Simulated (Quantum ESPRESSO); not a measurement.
# ZrO2 (polar orthorhombic): which axis gives way under pressure?

Cell and atoms of polar orthorhombic ZrO2 are relaxed at set pressures, to see how each axis shrinks. The phase is followed to these pressures whether or not it stays the stable one.

Calculated with Quantum ESPRESSO 7.5, PBEsol, GBRV 1.5 ultrasoft potentials, cutoff 680 eV, Fermi–Dirac smearing 0.02 eV, k-mesh 5×6×6, no spin polarisation, no spin-orbit coupling.

The runs at 30 GPa are left out: their cell edges leave the smooth trend of the others, as when the structure changes.

Reference cell, relaxed at zero pressure with PBEsol (Pca2_1): a = 5.2553 Å, b = 5.0494 Å, c = 5.0695 Å, α = 90.00°, β = 90.00°, γ = 90.00°.

```csv
atom,x,y,z
Zr,0.9687,0.7327,0.7528
Zr,0.0313,0.2673,0.2528
Zr,0.4687,0.2673,0.7528
Zr,0.5313,0.7327,0.2528
O,0.6328,0.9298,0.8912
O,0.3672,0.0702,0.3912
O,0.1328,0.0702,0.8912
O,0.8672,0.9298,0.3912
O,0.7677,0.4616,0.0000
O,0.2323,0.5384,0.5000
O,0.2677,0.5384,0.0000
O,0.7323,0.4616,0.5000
```

| P (GPa) | a (Å) | b (Å) | c (Å) | c/a |
| --- | --- | --- | --- | --- |
| −4.01 | 5.2937 | 5.0791 | 5.1054 | 0.9644 |
| 0.00 | 5.2553 | 5.0494 | 5.0695 | 0.9646 |
| 5.00 | 5.2199 | 5.0137 | 5.0241 | 0.9625 |
| 10.01 | 5.1919 | 4.9785 | 4.9759 | 0.9584 |
| 19.99 | 5.1578 | 4.9146 | 4.8466 | 0.9397 |

**Question.** Give the linear compressibility of each axis at zero pressure, and the edges at 15.01 GPa, a row left out above.

Least squares with l = l0 + l1 P + l2 P² gives for a: l0 = 5.2570 Å, l1 = −8.247e−3 Å/GPa, l2 = 1.65e−4 Å/GPa², so β = −l1/l0 = 1.569 × 10⁻³ GPa⁻¹ and the withheld edge is 5.1704 Å. The run itself gives 5.1715 Å, so the estimate misses by 0.0011 Å; the fitted rows themselves lie up to 0.0017 Å off the law.

Least squares with l = l0 + l1 P + l2 P² gives for b: l0 = 5.0493 Å, l1 = −7.337e−3 Å/GPa, l2 = 2.97e−5 Å/GPa², so β = −l1/l0 = 1.453 × 10⁻³ GPa⁻¹ and the withheld edge is 4.9459 Å. The run itself gives 4.9443 Å, so the estimate misses by 0.0016 Å, more than the largest misfit of the fitted rows (0.0004 Å).

Least squares with l = l0 + l1 P + l2 P² gives for c: l0 = 5.0718 Å, l1 = −8.507e−3 Å/GPa, l2 = −1.36e−4 Å/GPa², so β = −l1/l0 = 1.677 × 10⁻³ GPa⁻¹ and the withheld edge is 4.9134 Å. The run itself gives 4.9203 Å, so the estimate misses by 0.0069 Å, more than the largest misfit of the fitted rows (0.0029 Å).

The compressibilities add to the volume compressibility, β_a + β_b + β_c = 4.699 × 10⁻³ GPa⁻¹, or B0 ≈ 213 GPa; a parabola over so wide a range errs a few per cent to the stiff side. The c axis is the softest, 1.2 times as compressible as b.

Measured cost of this study's runs, whether or not they are used above (Quantum ESPRESSO's pw.x, PBEsol, ZrO2, 12 atoms, k-mesh 5×6×6, cutoff 680.3 eV), on shared hosts:

| run | hardware | runs | wall time |
| --- | --- | --- | --- |
| cell relaxation | 4 MPI ranks of Arm Neoverse V2 | 1 | 3.6 min |
| cell relaxation and bands at fixed density | 4 MPI ranks of Arm Neoverse V2 | 3 | 4.2 to 23 min each |
| cell relaxation and bands at fixed density | 8 MPI ranks of Arm Neoverse V1 | 3 | 14 to 18 min each |

[Logs are printed without paths, hosts, clocks, repeated set-up lines and the standing remarks that a program may print on its own settings, such as how far it seeks lower states.]
